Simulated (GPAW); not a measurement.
Computed results, one entry a study.

**CuBiSeO (P4/nmm): one start, several treatments of the self-energy**

Symmetry: P4/nmm, No. 129, tetragonal system. The conventional cell has a = 3.950 Å, b = 3.950 Å, c = 9.068 Å, α = 90.00°, β = 90.00°, γ = 90.00°. Nearest to Cu lie 4 Se at 2.52 Å and 4 Cu at 2.79 Å. Nearest to Bi lie 4 O at 2.35 Å and 4 Se at 3.27 Å. Nearest to Se lie 4 Cu at 2.52 Å and 4 Bi at 3.27 Å. Nearest to O lie 4 Bi at 2.35 Å. Farther neighbours and most contacts between anions are not listed.

```
Cu Bi Se O
1.0
     3.94971    0.00000    0.00000
     0.00000    3.94971    0.00000
     0.00000    0.00000    9.06750
Cu Bi Se O
2 2 2 2
Cartesian
  0.0000 0.0000 4.5338
  1.9749 1.9749 4.5338
  0.0000 1.9749 7.7997
  1.9749 0.0000 1.2678
  1.9749 0.0000 6.1008
  0.0000 1.9749 2.9667
  1.9749 1.9749 0.0000
  0.0000 0.0000 0.0000
```

| Property | Result |
| --- | --- |
| method | DFT, LDA, plane waves, PAW (and 1 further level or step) |
| program | GPAW 26.7.0 |
| settings of one run | cutoff 600 eV, GPAW PAW setups 1.2.1 data release, 4×4×2 k-mesh, nbands 331 |
| cost | 4 runs, 18 min in all on 4 MPI ranks of AMD EPYC 9R45, shared host (the runs of this entry) |
| notes | This run has no spin polarisation, although Cu can carry a moment. The cell and positions are those that the Materials Project relaxed with its own functionals (PBE, PBE+U or r2SCAN), kept fixed. Limits: no spin polarisation; no spin-orbit coupling. Bands and cutoff are finite, so the gap is not at the basis limit. The miss can reach some tenths of an eV and take either sign; the mesh is an error of its own. The 4×4×2 mesh is coarse for this cell, which bears on the long-range parts of exchange and screening. With atoms this heavy and so narrow a gap, spin-orbit coupling can invert the bands. These scalar-relativistic gaps are then model values, not to be set against experiment, and a spin-orbit change taken from DFT can’t simply be added. |
| G0W0, Godby-Needs plasmon pole | 0.758 eV |
| G0W0, full frequency, Hilbert transform | 0.782 eV |
| G0W0, multipole | 0.793 eV |

G0W0, full frequency, Hilbert transform: +0.024 eV against G0W0, Godby-Needs plasmon pole. G0W0, multipole: +0.035 eV against G0W0, Godby-Needs plasmon pole.

[Paths, hosts, dates, memory and timing lines, banners, echoed tables and standing remarks are left out of the program output.]

[Logs are printed without paths, hosts, clocks, repeated set-up lines and the standing remarks that a program may print on its own settings, such as how far it seeks lower states.]

[Runs of the session that timed out or met a known fault of the program may be left out.]

[Hosts, paths, dates, database ids (printed as entryN), source tags and the programs' standing remarks are cut or masked in the printed files.]
